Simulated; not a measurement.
## Optical spectrum of CdH2SO (model structure), level by level

How far do the settings move the optical read-outs of CdH2SO (model structure)? The cell was made here by substitution or stacking, whether or not such a phase is known.

Calculated with an electronic-structure code; DFT, PBE, plane-wave PAW, default files, scalar-relativistic, independent-particle optical response without local fields.

### Step 1. The structure

The cell holds 5 atoms: 1 Cd, 1 S, 1 O and 2 H. Its edges and angles: a = 3.958 Å, b = 3.958 Å, c = 32.897 Å, α = 90.0°, β = 90.0°, γ = 59.1°. The O of the upper face replaced by S in a single layer of CdH2O2. Vacuum lies along c. The height across the vacuum is the one that the program set for its solve, not the one typed.

### Step 2. Relaxation

The structure was built or cut out here, so it is relaxed before any spectrum is computed.

This step: DFT, PBE, plane-wave PAW, default files, scalar-relativistic, relaxation.

Contents of input.yaml:

```yaml
crystal:
  lattice:
    - [3.9580341, 0.0, 0.0]
    - [2.03087751, 3.3972887, 0.0]
    - [0.0, 0.0, 20.12061827]
  atoms:
    - { symbol: Cd, position: [0.31739198, 0.32824498, 0.5] }
    - { symbol: S, position: [0.0, 0.0, 0.56195334] }
    - { symbol: O, position: [0.64563695, 0.64563695, 0.43804666] }
    - { symbol: H, position: [0.09091684, 0.91059284, 0.61303153] }
    - { symbol: H, position: [0.73504411, 0.55472011, 0.38696847] }
  periodic: [true, true, false]
kpoints:
  mp_grid: { grid: [8, 8, 1] }
scf:
  occupations: { method: fermi_dirac, width: 0.05 }
hamiltonian:
  xc: pbe
  pseudopotentials: { kind: paw }
output:
  forces: true
  stress: true
relax:
  f_tol: 0.02
  max_steps: 50
  cell: {}
```

Launch:

```sh
$ dft run input.yaml --threads 4 --pin off --max-ram 8192MiB --backend cpu --events-out ev --progress --plain --runs-dir out
```

Numbers of over 12 decimals in the logs are rounded to 6 here.

What it wrote:

```text
[...]
cell:  # Å, volume = 427.3291 Å³
    - [4.194379, -0.037153, 0]
    - [2.120257, 3.078195, 0]
    - [0, 0, 32.897057]
  atoms:
    - { symbol: Cd, position: [0.347655, 0.323278, 0.299985] }
    - { symbol: S, position: [-0.00608245, 0.019124, 0.343474] }
    - { symbol: O, position: [0.673610, 0.661848, 0.269106] }
    - { symbol: H, position: [0.104521, 0.766199, 0.376917] }
    - { symbol: H, position: [0.669286, 0.668746, 0.239577] }
[key lines of the parts left out:]
SCF converged after 7 iterations
Free energy (F): -9756.125502 eV
Fermi energy:    -3.546529 eV
P = ½ c Tr σ = -0.0085 N/m
```

Elapsed: 34 s, on 4 threads of AMD EPYC 9R45 (Zen 5), shared host; peak memory 0.9 GiB.

With the open boundary the program solves in a cell lengthened to 32.9 Å along the normal; volumes below are of that cell.

The steps of the relaxation:

```
step  energy less that of the first step (eV)  largest force component (eV/Å)  volume (Å³)
   1                                   0.0000                         12.9579       442.35
   2                                  -1.4720                          4.4142       440.49
   3                                  -1.7254                          1.6395       437.41
   4                                  -1.8201                          0.5173       437.83
   5                                  -1.8280                          0.2149       437.38
   6                                  -1.8335                          0.0279       437.91
   7                                  -1.8348                          0.0351       438.36
   8                                  -1.8408                          0.2859       441.08
   9                                  -1.8695                          0.1135       436.38
  10                                  -1.8627                          0.8153       433.41
  11                                  -1.8808                          0.0471       433.55
  12                                  -1.8847                          0.2178       430.97
  13                                  -1.8881                          0.0101       427.32
 14*                                  -1.8899                          0.0103       427.32
  15                                  -1.8904                          0.0171       427.33
 16*                                  -1.8904                          0.0171       427.33
```

Relaxation steps marked * repeat the geometry before them on a plane-wave basis chosen anew for their cell, so energy and pressure can jump there. Relaxation step 10 was tried and not accepted.

```
cell as run  before  after  change
      a (Å)   3.958  4.195  +6.0 %
      b (Å)   3.958  3.738  -5.6 %
      γ (°)   59.13  55.95  -5.4 %
```

The atoms that moved most (Å, along periodic axes as changes of fractional coordinates times the final cell, across vacuum about the mean position):

```
atom      dx      dy      dz  length
  H4  -0.249  -0.445   0.065   0.514
  H5  -0.034   0.353   0.095   0.368
 Cd1   0.116  -0.016  -0.192   0.225
  O3   0.152   0.049   0.039   0.164
  S2   0.015   0.059  -0.008   0.061
```

Final coordinates:

```cif
data_structure
_symmetry_space_group_name_H-M 'P 1'
_symmetry_Int_Tables_number 1
_cell_length_a 4.1945
_cell_length_b 3.7377
_cell_length_c 32.8971
_cell_angle_alpha 90.000
_cell_angle_beta 90.000
_cell_angle_gamma 55.948
_cell_volume 427.33
loop_
_atom_site_label
_atom_site_type_symbol
_atom_site_fract_x
_atom_site_fract_y
_atom_site_fract_z
_atom_site_occupancy
Cd1 Cd 0.34766 0.32328 0.29999 1
S2 S 0.99392 0.01912 0.34347 1
O3 O 0.67361 0.66185 0.26911 1
H4 H 0.10452 0.76620 0.37692 1
H5 H 0.66929 0.66875 0.23958 1
```

The relaxation ends with a largest force component of 0.017 eV/Å.

### Step 3. Spectrum

With the density converged, the vertical transitions are summed over the zone.

This step: DFT, PBE, plane-wave PAW, default files, scalar-relativistic, independent-particle optical response without local fields.

Contents of input.yaml:

```yaml
crystal:
  lattice:
    - [4.1943787102, -0.0371532998, 0.0]
    - [2.120256848, 3.0781948523, 0.0]
    - [0.0, 0.0, 32.8970570704]
  atoms:
    - { symbol: Cd, position: [0.3476551493, 0.3232776167, 0.2999851271] }
    - { symbol: S, position: [-0.0060824453, 0.019124453, 0.3434741023] }
    - { symbol: O, position: [0.6736100353, 0.6618476571, 0.2691060104] }
    - { symbol: H, position: [0.1045210335, 0.7661988582, 0.3769169247] }
    - { symbol: H, position: [0.6692861072, 0.6687462949, 0.2395769719] }
  periodic: [true, true, false]
kpoints:
  mp_grid: { grid: [8, 9, 1] }
scf:
  occupations: { method: fixed }
hamiltonian:
  xc: pbe
  pseudopotentials: { kind: paw }
output:
  optics:
    e_range: [0, 15]
    de: 0.05
    sigma: 0.15
    nscf_kmesh: { grid: [12, 12, 1] }
    bands: { spectra_wanted_up_to: 15 }
```

What it wrote:

```text
[...]
Crystal: 5 atoms, lattice volume = 427.329 Å³
Basis set: ecut = 420 eV, 8325 PW (Γ)
Bands: 22, of which v1, the nominal top of the filled ones, is band 17 counted from 1 (16 counted from 0)
[...]
k-points: 37 of 72 (time reversal used)
[...]
SCF 1 converged in 11 iterations: F = -9756.125799 eV  dr2 = 5.89e-12
[...]
SCF converged after 11 iterations
Free energy (F): -9756.125799 eV
[...]
Fermi energy:    -4.476472 eV
[...]
(head of the table of spectra)
# eps_inf(xx yy zz) = 1.600955 1.609167 1.505397
# eps_inf_bands = all
# eps_inf_summed_bands(xx yy zz) = 1.574646 1.583142 1.481449
# eps_inf_completed(xx yy zz) = 1.600955 1.609167 1.505397
# k_sum = mesh_cells
# eps2_relative_error = 0.0005
# eps_inf_relative_error = 0.0052
# f_sum_n_eff(xx yy zz) = 13.610864 13.757337 14.763672 of n_electrons = 34.000000
# f_sum_n_eff_momentum_only(xx yy zz) = 13.377181 13.679396 14.559913
# n_bands = 93
# n_bands_set_by = photon_energy
# valid_up_to_ev = 20.386592
# evaluated_top_ev = 124.900000
# all_electron_strengths = true
# band_completion = completed
# lanczos_steps = 6
# wanted_up_to_ev = 15.000000
# change_inside_cells = 0.0003 (estimated)
```

Elapsed: 53 s, on 4 threads; peak memory 2.8 GiB.

Numbers from this step:

```
static polarisability along x                         : 1.573 Å
onset (0.5 % absorbance, or the direct gap if higher) : 2.190 eV
strongest absorbance peak                             : 8.294 eV
peak absorbance                                       : 9.941 %
least direct gap on the mesh                          : 1.810 eV
bands summed                                          : 93
spectra valid up to                                   : 20.39 eV
program's estimate of the k-sum error in Im epsilon   : 0.05 %
electrons in the f-sum                                : 13.61
```

The absorbance of the free sheet has structure finer than the step of the table below, so its rows give means over 0.5 eV, whole bins alone (the curve runs from 0 to 15 eV). Peaks (eV: height): E ∥ x 5.90: 8.06, 8.30: 9.94, 12.20: 7.17; E ∥ y 5.10: 10.1, 5.75: 8.27, 8.05: 9.45, 9.05: 8.34, 11.60: 7.11.

The absorbance of the free sheet by photon energy; means over each step:

```
photon energy (eV)  E ∥ x (%)  E ∥ y (%)
               1.0          0          0
               1.5     0.0135     3.4e-4
               2.0      0.371     0.0367
               2.5      0.737      0.420
               3.0      0.896      0.511
               3.5       2.27       2.11
               4.0       3.13       3.17
               4.5       2.74       3.66
               5.0       4.30       8.11
               5.5       6.51       7.22
               6.0       7.66       7.94
               6.5       7.46       6.96
               7.0       6.58       6.81
               7.5       6.50       6.19
               8.0       8.77       8.81
               8.5       9.06       7.23
               9.0       7.34       7.55
               9.5       6.10       7.08
              10.0       5.67       6.79
              10.5       5.25       6.39
              11.0       6.52       6.52
              11.5       6.46       6.54
              12.0       6.19       5.71
              12.5       5.98       5.73
              13.0       4.85       4.42
              13.5       4.18       4.24
              14.0       4.03       4.24
              14.5       3.99       4.10
```

### Step 4. Functional PBEsol

The cell stays as it is, so only the potential changes with the functional.

This step: DFT, PBEsol, plane-wave PAW, default files, scalar-relativistic, independent-particle optical response without local fields.

Edit input.yaml of step 3 so:

```diff
@@ -17,3 +17,3 @@
 hamiltonian:
-  xc: pbe
+  xc: pbesol
   pseudopotentials: { kind: paw }
```

What it wrote:

```text
[...]
Crystal: 5 atoms, lattice volume = 427.329 Å³
Basis set: ecut = 420 eV, 8325 PW (Γ)
Bands: 22, of which v1, the nominal top of the filled ones, is band 17 counted from 1 (16 counted from 0)
[...]
k-points: 37 of 72 (time reversal used)
[...]
SCF 1 converged in 11 iterations: F = -9661.418290 eV  dr2 = 4.27e-12
[...]
SCF converged after 11 iterations
Free energy (F): -9661.418290 eV
[...]
Fermi energy:    -4.460553 eV
[...]
(head of the table of spectra)
# eps_inf(xx yy zz) = 1.622987 1.628858 1.512718
# eps_inf_bands = all
# eps_inf_summed_bands(xx yy zz) = 1.596812 1.602954 1.488851
# eps_inf_completed(xx yy zz) = 1.622987 1.628858 1.512718
# k_sum = mesh_cells
# eps2_relative_error = 0.0005
# eps_inf_relative_error = 0.0044
# f_sum_n_eff(xx yy zz) = 13.700052 13.843682 14.832529 of n_electrons = 34.000000
# f_sum_n_eff_momentum_only(xx yy zz) = 13.460360 13.761325 14.616603
# n_bands = 93
# n_bands_set_by = photon_energy
# valid_up_to_ev = 20.366009
# evaluated_top_ev = 124.800000
# all_electron_strengths = true
# band_completion = completed
# lanczos_steps = 7
# wanted_up_to_ev = 15.000000
# change_inside_cells = 0.0003 (estimated)
```

It took 55 s on 4 threads; peak memory 2.8 GiB.

This step gave:

```
static polarisability along x                         : 1.631 Å
onset (0.5 % absorbance, or the direct gap if higher) : 2.128 eV
strongest absorbance peak                             : 8.204 eV
peak absorbance                                       : 9.761 %
least direct gap on the mesh                          : 1.789 eV
spectra valid up to                                   : 20.37 eV
electrons in the f-sum                                : 13.70
```

The absorbance of the free sheet, E ∥ x has structure finer than the step of the table below, so its rows give means over 0.5 eV, whole bins alone (the curve runs from 0 to 15 eV). Peaks (eV: height): base run 5.90: 8.06, 8.30: 9.94, 12.20: 7.17; functional PBEsol 5.85: 8.37, 8.20: 9.76, 11.00: 6.93, 12.15: 7.09.

The runs together, line E ∥ x. Table of absorbance of the free sheet, E ∥ x by photon energy; means over each step:

```
photon energy (eV)  base run (%)  functional PBEsol (%)
               1.0             0                      0
               1.5        0.0135                 0.0194
               2.0         0.371                  0.408
               2.5         0.737                  0.783
               3.0         0.896                  0.949
               3.5          2.27                   2.40
               4.0          3.13                   3.26
               4.5          2.74                   2.98
               5.0          4.30                   5.08
               5.5          6.51                   7.24
               6.0          7.66                   7.96
               6.5          7.46                   7.07
               7.0          6.58                   6.30
               7.5          6.50                   6.73
               8.0          8.77                   9.15
               8.5          9.06                   8.78
               9.0          7.34                   7.20
               9.5          6.10                   6.15
              10.0          5.67                   5.59
              10.5          5.25                   5.40
              11.0          6.52                   6.68
              11.5          6.46                   6.27
              12.0          6.19                   6.41
              12.5          5.98                   5.82
              13.0          4.85                   4.46
              13.5          4.18                   4.12
              14.0          4.03                   4.01
              14.5          3.99                   4.15
```

The static polarisability goes from 1.57 to 1.63 Å, the least direct gap goes from 1.81 to 1.79 eV, the onset goes from 2.19 to 2.13 eV and the strongest peak goes from 8.29 to 8.20 eV, at about the same cost.

### Step 5. Settings drawn wide

Against step 3, at the same geometry, the k-mesh and the search for a lower state change.

A run with unusual but legal settings.

This step: DFT, PBE, plane-wave PAW, default files, scalar-relativistic, independent-particle optical response without local fields.

Edit input.yaml of step 4 so:

```diff
@@ -13,7 +13,8 @@
 kpoints:
-  mp_grid: { grid: [8, 9, 1] }
+  mp_grid: { grid: [4, 4, 1] }
 scf:
   occupations: { method: fixed }
+  lower_state_search: light
 hamiltonian:
-  xc: pbesol
+  xc: pbe
   pseudopotentials: { kind: paw }
```

What it wrote:

```text
[...]
Crystal: 5 atoms, lattice volume = 427.329 Å³
Basis set: ecut = 420 eV, 8325 PW (Γ)
Bands: 22, of which v1, the nominal top of the filled ones, is band 17 counted from 1 (16 counted from 0)
Symmetry: 1 space group operations
[...]
k-points: 10 of 16 (time reversal used)
[...]
SCF iter   1: F=—  HF=-9756.121118 eV  |F-HF|=—  |Δ(HF+E_count)|=         —  Δρ=1.13e-3  dr2=2.23e-2  ethr=1.77e-3  ⟨swp⟩=6.3  Hψ=1072  notcnv=0  defer=30
[...]
SCF iter  11: F=-9756.117353 eV  HF=-9756.117353 eV  |F-HF|=1.46e-11  |Δ(HF+E_count)|=  6.91e-11  Δρ=1.88e-8  dr2=1.61e-12  ethr=1.00e-12  ⟨swp⟩=20.6  Hψ=1360  notcnv=0
SCF 1 converged in 11 iterations: F = -9756.117353 eV  dr2 = 1.61e-12
[...]
NSCF: frozen V_eff on 74 k-points
[...]
output.optics: what the bands over the 93 summed would add to eps1, eps2 and the energy-loss function is held between a lower and an upper bound (6 Lanczos steps). eps1, eps2 and their loss function (loss_summed_bands) are given on every row as the summed bands alone make them. Along an axis, on a row where the two bounds hold the loss function to about 1 % of the greater of itself and 0.5 % of |1/eps|, its cell (loss_completed) is given, with the completed eps1 and eps2 that it is formed of (a cell that is left empty reads nan in the table and null in the record). The two bounds hold it so along every axis on all 301 rows up to 15.000 eV. [rest of the remark cut]
SCF converged after 11 iterations
Free energy (F): -9756.117353 eV
[...]
Internal energy: -9756.117353 eV  (E = F + TS)
E sigma→0 (E₀):  -9756.117353 eV
Fermi energy:    -4.472011 eV
[...]
--- Band table (eV; the first three rows and the last of 10) ---
  k-point 0: bands = [... 13 lower, -6.0758, -6.0418, -4.9700, -4.4720, -2.6614 (-2.6614°), -0.9913 (-0.9931°), -0.4374, 0.0675, ... 1 higher]
  k-point 1: bands = [... 13 lower, -6.8152, -6.4735, -5.9965, -4.8415, -1.4212 (-1.4212°), -0.1877 (-0.1881°), 0.4227, 0.6090, ... 1 higher]
  k-point 2: bands = [... 13 lower, -7.4032, -6.9769, -6.3147, -5.0404, -1.1460, 0.4989, 1.0580, 2.1040, ... 1 higher]
  k-point 9: bands = [... 13 lower, -7.9593, -6.5855, -6.4627, -4.5179, -0.8474, 0.5375 (0.5375°), 1.0666 (1.0666°), 1.4783, ... 1 higher]
  ° read free of the cell's end (the report's vacuum.weakly_bound_levels)
```

The job ended after 50 s (4 threads; peak memory 2.8 GiB; 3.2 min of CPU time).

In the SCF lines HF is the Harris–Foulkes energy and dr2 the Hartree energy of the density residual, in eV; the loop may stop once dr2 is under the threshold and the program's other checks hold. Hψ counts applications of the Hamiltonian.

The run finished with changed settings (kpoints.mp_grid.grid = [4, 4, 1] and scf.lower_state_search = "light"); it serves as a test.

The static polarisability stays at 1.57 Å, the least direct gap stays at 1.81 eV, the onset stays at 2.19 eV and the strongest peak stays at 8.29 eV, at about the same cost.

The absorbance of the free sheet, E ∥ x has structure finer than the step of the table below, so its rows give means over 0.5 eV, whole bins alone (the curve runs from 0 to 15 eV). Peaks (eV: height): sound run 5.90: 8.06, 8.30: 9.94, 12.20: 7.17; this run 5.85: 8.05, 8.30: 9.94, 12.20: 7.17.

The runs together, line E ∥ x. Table of absorbance of the free sheet, E ∥ x by photon energy; means over each step:

```
photon energy (eV)  sound run (%)  this run (%)
               1.0              0             0
               1.5         0.0135        0.0135
               2.0          0.371         0.372
               2.5          0.737         0.737
               3.0          0.896         0.896
               3.5           2.27          2.27
               4.0           3.13          3.13
               4.5           2.74          2.74
               5.0           4.30          4.32
               5.5           6.51          6.53
               6.0           7.66          7.66
               6.5           7.46          7.46
               7.0           6.58          6.58
               7.5           6.50          6.51
               8.0           8.77          8.78
               8.5           9.06          9.05
               9.0           7.34          7.33
               9.5           6.10          6.09
              10.0           5.67          5.67
              10.5           5.25          5.26
              11.0           6.52          6.52
              11.5           6.46          6.46
              12.0           6.19          6.20
              12.5           5.98          5.97
              13.0           4.85          4.84
              13.5           4.18          4.18
              14.0           4.03          4.03
              14.5           3.99          3.99
```

### Step 6. Outcome

| Quantity | Value |
| --- | --- |
| static polarisability along x | 1.57 Å |
| onset (0.5 % absorbance, or the direct gap if higher) | 2.19 eV |
| strongest absorbance peak | 8.29 eV |
| peak absorbance | 9.94 % |

**Reading.** The static polarisability moves in “functional PBEsol” (+4 %). In the base run the highest peak of the absorbance is 9.9 % of normally incident light, at 8.29 eV (E ∥ x, up to 15 eV). Excitons and phonon-assisted transitions are missing, and so are local fields; PBE gaps are as a rule too small, which pulls the onset down and the polarisability up. In the base run ε includes the program's bounded estimate of what the bands above those summed add. In the base run the cell is 32.9 Å high, and the in-plane polarisability is (ε − 1) times that height over 4π; a run in another cell uses its own height.

[Logs are printed without paths, hosts, clocks, repeated set-up lines and the standing remarks that a program may print on its own settings, such as how far it seeks lower states.]

[Hosts, paths, dates, database ids (printed as entryN), source tags and the programs' standing remarks are cut or masked in the printed files.]
